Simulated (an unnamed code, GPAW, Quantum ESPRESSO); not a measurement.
# Bilayer H-TaS2: surface electronic structure, part 3 of 8

Aim: the bands that angle-resolved photoemission would see on bilayer H-TaS2, and the vacuum level. The plain 1×1 cell leaves out the charge-density wave that the real sheet forms.

unnamed code, Quantum ESPRESSO 7.5 and GPAW 26.7.0; DFT, PBEsol, plane-wave PAW, default files, scalar-relativistic (the session's first sound run).

So far, work function, upper face (eV): step 2 (relaxing the atoms) 6.05.

## (3) Bands by layer (continued)

How the area divides among the shells (%):

| shell | 21.2 eV | 60 eV | 100 eV | 1486.7 eV | 9251.7 eV |
| --- | --- | --- | --- | --- | --- |
| S 3s | 0.0 | 17.6 | 23.3 | 32.6 | 41.9 |
| S 3p | 34.7 | 41.3 | 63.9 | 21.1 | 5.2 |
| Ta 6s | 0.0 | 0.2 | 0.3 | 1.3 | 6.2 |
| Ta 5d | 65.0 | 40.8 | 12.4 | 44.7 | 45.8 |

Cross sections used, in Mb an electron:

| shell | 21.2 eV | 60 eV | 100 eV | 1486.7 eV | 9251.7 eV |
| --- | --- | --- | --- | --- | --- |
| S 3s | - | 0.19 | 0.12 | 9.8e-4 | 1.0e-5 |
| S 3p | 1.1 | 0.18 | 0.13 | 2.5e-4 | 5.0e-7 |
| Ta 6s | 0.025 | 0.013 | 0.0085 | 2.3e-4 | 8.5e-6 |
| Ta 5d | 5.2 | 0.43 | 0.059 | 0.0012 | 1.0e-5 |

Regions along c: top from 14.3 to 20.6 Å, middle from 10.1 to 14.3 Å.

States with weight above 0.08 nearest the zero at K of the zone, within the window kept, -6.1 to 2.3 eV (levels that the program groups as degenerate share a row):

| E (eV) | weight, total | weight, top | weight, middle |
| --- | --- | --- | --- |
| -3.61 | 1.00 | 0.19 | 0.31 |
| -3.40 | 1.00 | 0.58 | 0.32 |
| -2.72 | 1.00 | 0.01 | 0.44 |
| -2.71 | 1.00 | 0.41 | 0.34 |
| -1.71 | 1.00 | 0.62 | 0.35 |
| -1.57 | 1.00 | 0.05 | 0.42 |
| 0.67 | 1.00 | 0.86 | 0.14 |
| 0.69 | 1.00 | 0.01 | 0.14 |
| 2.26 | 1.00 | 0.00 | 0.14 |
| 2.27 | 1.00 | 0.86 | 0.14 |

States with weight above 0.08 nearest the zero at Γ of the zone, within the window kept, -6.1 to 2.3 eV (levels that the program groups as degenerate share a row):

| E (eV) | weight, total | weight, top | weight, middle |
| --- | --- | --- | --- |
| -6.08 | 1.00 | 0.32 | 0.36 |
| -5.19 | 1.00 | 0.39 | 0.21 |
| -2.57 | 2.00 | 0.71 | 0.57 |
| -2.53 | 2.00 | 0.76 | 0.51 |
| -2.04 | 1.00 | 0.31 | 0.39 |
| -1.40 | 2.00 | 0.69 | 0.68 |
| -1.34 | 2.00 | 0.62 | 0.69 |
| -0.66 | 1.00 | 0.34 | 0.31 |
| 0.98 | 1.00 | 0.39 | 0.26 |
| 1.61 | 1.00 | 0.25 | 0.47 |

States with weight above 0.08 nearest the zero at M of the zone, within the window kept, -6.1 to 2.3 eV (levels that the program groups as degenerate share a row):

| E (eV) | weight, total | weight, top | weight, middle |
| --- | --- | --- | --- |
| -3.93 | 1.00 | 0.62 | 0.28 |
| -3.65 | 1.00 | 0.16 | 0.30 |
| -3.05 | 1.00 | 0.28 | 0.44 |
| -2.92 | 1.00 | 0.33 | 0.35 |
| -1.66 | 1.00 | 0.39 | 0.39 |
| -1.42 | 1.00 | 0.32 | 0.37 |
| -1.24 | 1.00 | 0.22 | 0.39 |
| -1.21 | 1.00 | 0.28 | 0.42 |
| -0.28 | 1.00 | 0.77 | 0.22 |
| -0.25 | 1.00 | 0.01 | 0.26 |

The largest force component on a free atom is 0.107 eV/Å. The relaxation held a dispersion term that this run leaves out, so the two needn't agree; the term doesn't enter the levels. At the Fermi level the DOS is 4.64 states/eV a cell, and on the broadened curves Ta 5d holds 73 % of the total there.

## (4) With spin–orbit coupling

This step: DFT, PBEsol, plane-wave PAW, default files, with spin-orbit coupling (unnamed code).

Spin–orbit coupling splits and shifts levels of heavy atoms, so the bands are solved again with spinors.

input.yaml reads:

```yaml
crystal:
  lattice:
    - [3.337626032, 0.0, 0.0]
    - [-1.668813016, 2.890468932, 0.0]
    - [0.0, 0.0, 24.4298263743]
  atoms:
    - { symbol: S, position: [0.6666666667, 0.3333333333, 0.6807094115] }
    - { symbol: Ta, position: [0.0, 0.0, 0.6175622926] }
    - { symbol: S, position: [0.6666666667, 0.3333333333, 0.5546880377] }
    - { symbol: S, position: [0.0, 0.0, 0.4453586877] }
    - { symbol: Ta, position: [0.3333333333, 0.6666666667, 0.3825636718] }
    - { symbol: S, position: [0.0, 0.0, 0.3191850146] }
kpoints:
  mp_grid: { grid: [12, 12, 1] }
  band_path:
    path:
      - [0.3333333333333, 0.3333333333333, 0.0]
      - [0.0, 0.0, 0.0]
      - [0.5, 0.0, 0.0]
      - [0.3333333333333, 0.3333333333333, 0.0]
    npoints: 20
scf:
  occupations: { method: fermi_dirac, width: 0.05 }
  n_extra_bands: 16
hamiltonian:
  xc: pbesol
  pseudopotentials: { kind: paw_fr }
output:
  forces: true
  write_potential: true
  volumetric_format: []
  fatbands: true
magnetization:
  noncollinear: true
  spin_orbit: true
```

Command:

```console
$ dft run input.yaml --threads 8 --pin off --max-ram 14336MiB --backend cpu --events-out ev --progress --plain --runs-dir out
```

Numbers of over 12 decimals in the logs are rounded to 6 here.

The log of the run:

```text
[...]
non-collinear run that drives no moment, with spin-orbit: no starting moment large enough to seed its density (crystal.atoms[].spin), no starting occupations that ask for one, no magnetisation constraint and no magnetic field, so the semilocal B_xc is pinned to zero
Crystal: 6 atoms, lattice volume = 235.682 Å³
Basis set: ecut = 420 eV, 4665 PW (Γ), exchange–correlation on 48×48×360 points (8 copies of the dense FFT grid, shifted against one another)
Bands: 66, of which v1, the nominal top of the filled ones, is band 50 counted from 1 (49 counted from 0)
Symmetry: 6 space group operations + 6 with time reversal
[...]
k-points: 19 of 144 (time reversal used)
Projection manifold: j_resolved (fully-relativistic pseudo-atomic orbitals)
[...]
SCF iter   1: F=—  HF=-23204.437332 eV  |F-HF|=—  |Δ(HF+E_count)|=         —  Δρ=3.30e-2  dr2=3.19e0  dr2_m=0.00e0 (ungated)  ethr=3.10e-3  |M|=0.00e0 ∫|m|=0.00e0 μB  |m|>n=0.0e0 m-floor=0.0e0 τ_xc=0.0e0  β_m=1.00  ⟨swp⟩=8.1  Hψ=7049  notcnv=0  defer=31
[...]
spin=Noncollinear: LDOS preconditioning applied to the charge; magnetization (m_x, m_y, m_z) channels mix plain (no charge-response kernel on spin).
SCF iter   2: F=—  HF=-23203.922978 eV  |F-HF|=—  |Δ(HF+E_count)|=   5.14e-1  Δρ=2.05e-2  dr2=1.75e0  dr2_m=0.00e0 (ungated)  ethr=3.10e-3  |M|=0.00e0 ∫|m|=0.00e0 μB  |m|>n=0.0e0 m-floor=0.0e0 τ_xc=0.0e0  β_m=0.83  ⟨swp⟩=3.9  Hψ=3501  notcnv=0  defer=148
[...]
SCF iter   9: F=-23203.432382 eV  HF=-23203.432382 eV  |F-HF|=6.77e-8  |Δ(HF+E_count)|=   4.48e-7  Δρ=2.93e-6  dr2=1.78e-8  dr2_m=0.00e0 (ungated)  ethr=2.00e-10  |M|=0.00e0 ∫|m|=0.00e0 μB  |m|>n=0.0e0 m-floor=0.0e0 τ_xc=0.0e0  ⟨swp⟩=20.4  Hψ=11879  notcnv=0
SCF 1 converged in 9 iterations: F = -23203.432382 eV  dr2 = 1.78e-8
[...]
SCF converged after 9 iterations
Magnetization: |M| = 0.0000 μB,  M = (+0.0000, +0.0000, +0.0000) μB
Absolute magnetization: 0.0000 μB (∫|m|)
  site 0: m = (+0.0000, +0.0000, +0.0000) μB, |m| = 0.0000 μB  (R = 1.02 Å)
  site 1: m = (+0.0000, +0.0000, +0.0000) μB, |m| = 0.0000 μB  (R = 1.02 Å)
  site 2: m = (+0.0000, +0.0000, +0.0000) μB, |m| = 0.0000 μB  (R = 1.02 Å)
  site 3: m = (+0.0000, +0.0000, +0.0000) μB, |m| = 0.0000 μB  (R = 1.02 Å)
  site 4: m = (+0.0000, +0.0000, +0.0000) μB, |m| = 0.0000 μB  (R = 1.02 Å)
  site 5: m = (+0.0000, +0.0000, +0.0000) μB, |m| = 0.0000 μB  (R = 1.02 Å)
Free energy (F): -23203.432382 eV
[...]
Internal energy: -23203.396545 eV  (E = F + TS)
E sigma→0 (E₀):  -23203.414463 eV
Entropy (-TS):   -0.035837 eV (-5.973 meV/atom)
Fermi energy:    1.637579 eV
[...]
--- Forces (eV/Å), atoms counted from 1 ---
  atom   1  S      0.00000000    -0.00000000     0.03884686
  atom   2  Ta     0.00000000     0.00000000     0.10935685
  atom   3  S      0.00000000    -0.00000000     0.05647317
  atom   4  S      0.00000000    -0.00000000    -0.06798997
  atom   5  Ta     0.00000000     0.00000000    -0.08896814
  atom   6  S      0.00000000    -0.00000000    -0.04771801
  max |Σ_I F_I| component: 7.62e-7 eV/Å
--- Band table (eV; the first three rows and the last of 19) ---
  k-point 0: bands = [... 46 lower, 0.9538, 0.9538, 2.6126, 2.6126, 3.2354, 3.2354, 4.7235, 4.7235, ... 12 higher]
  k-point 1: bands = [... 46 lower, 1.0438, 1.0474, 2.5308, 2.5347, 2.9369, 2.9409, 4.6807, 4.6987, ... 12 higher]
  k-point 2: bands = [... 46 lower, 1.0022, 1.0061, 2.1992, 2.2158, 2.2932, 2.3162, 4.5388, 4.5633, ... 12 higher]
  k-point 18: bands = [... 46 lower, 0.0270, 0.0639, 2.1355, 2.1519, 2.4833, 2.5026, 3.8705, 3.8784, ... 12 higher]
```

Wall time 1.7 min (8 threads of Arm Neoverse N1, shared host); peak memory 2.6 GiB; 14 min of CPU time.

Numbers from this step:

```yaml
free_energy: -23203.4324 eV
energy_at_zero_smearing: -23203.4145 eV
smearing_term_ts: 0.03584 eV
fermi_energy: 1.638 eV
work_function_upper_face: 6.023 eV
work_function_lower_face: 6.023 eV
```

The electronic bands at the labelled points (eV, zero at the Fermi level; # counts the bands kept):

| point | #17 | #18 | #19 | #20 | #21 | #22 | #23 | #24 |
| --- | --- | --- | --- | --- | --- | --- | --- | --- |
| K | -1.75 | -1.71 | -1.61 | -1.57 | 0.50 | 0.51 | 0.85 | 0.86 |
| halfway | -1.12 | -1.06 | -0.84 | -0.82 | -0.20 | -0.08 | -0.04 | 0.08 |
| Γ | -1.28 | -1.28 | -0.68 | -0.68 | 0.97 | 0.97 | 1.60 | 1.60 |
| halfway | -1.41 | -1.40 | -0.85 | -0.84 | -0.03 | -0.02 | 0.09 | 0.11 |
| M | -1.35 | -1.35 | -1.16 | -1.16 | -0.28 | -0.28 | -0.25 | -0.25 |
| halfway | -1.60 | -1.58 | -1.40 | -1.38 | 0.01 | 0.06 | 0.27 | 0.34 |
| K | -1.75 | -1.71 | -1.61 | -1.57 | 0.50 | 0.51 | 0.85 | 0.86 |

Of the projections kept (layer 1, layer 2, layer 3, remaining atoms, not projected), the largest for each band there; the rest of the weight can lie on other orbitals:

| point | #17 | #18 | #19 | #20 | #21 | #22 | #23 | #24 |
| --- | --- | --- | --- | --- | --- | --- | --- | --- |
| K | layer 1 0.41 | layer 1 0.42 | remaining atoms 0.87 | remaining atoms 0.88 | layer 2 0.79 | remaining atoms 0.97 | layer 2 0.78 | remaining atoms 0.97 |
| Γ | remaining atoms 0.51 | remaining atoms 0.51 | remaining atoms 0.50 | remaining atoms 0.50 | remaining atoms 0.46 | remaining atoms 0.46 | remaining atoms 0.49 | remaining atoms 0.49 |
| M | remaining atoms 0.45 | remaining atoms 0.45 | remaining atoms 0.56 | remaining atoms 0.56 | layer 2 0.53 | layer 2 0.53 | remaining atoms 0.82 | remaining atoms 0.82 |
| K | layer 1 0.41 | layer 1 0.42 | remaining atoms 0.87 | remaining atoms 0.88 | layer 2 0.79 | remaining atoms 0.97 | layer 2 0.78 | remaining atoms 0.97 |

The two runs compared:

| quantity | this run | base run | difference |
| --- | --- | --- | --- |
| work function, upper face (eV) | 6.0229 | 6.0464 | -0.0235 |
| work function, lower face (eV) | 6.0229 | 6.0464 | -0.0235 |

Of the bands kept, 4 cross the Fermi level on this path (spinor bands, one electron each).

(Part 3 of 8 ends here.)

[Logs are printed without paths, hosts, clocks, repeated set-up lines and the standing remarks that a program may print on its own settings, such as how far it seeks lower states.]

[Hosts, paths, dates, database ids (printed as entryN), source tags and the programs' standing remarks are cut or masked in the printed files.]

[Maps of the electrostatic potential energy from the unnamed code leave out the sawtooth potential of an applied field or a dipole correction, so their vacuum need not be flat; work functions include it.]
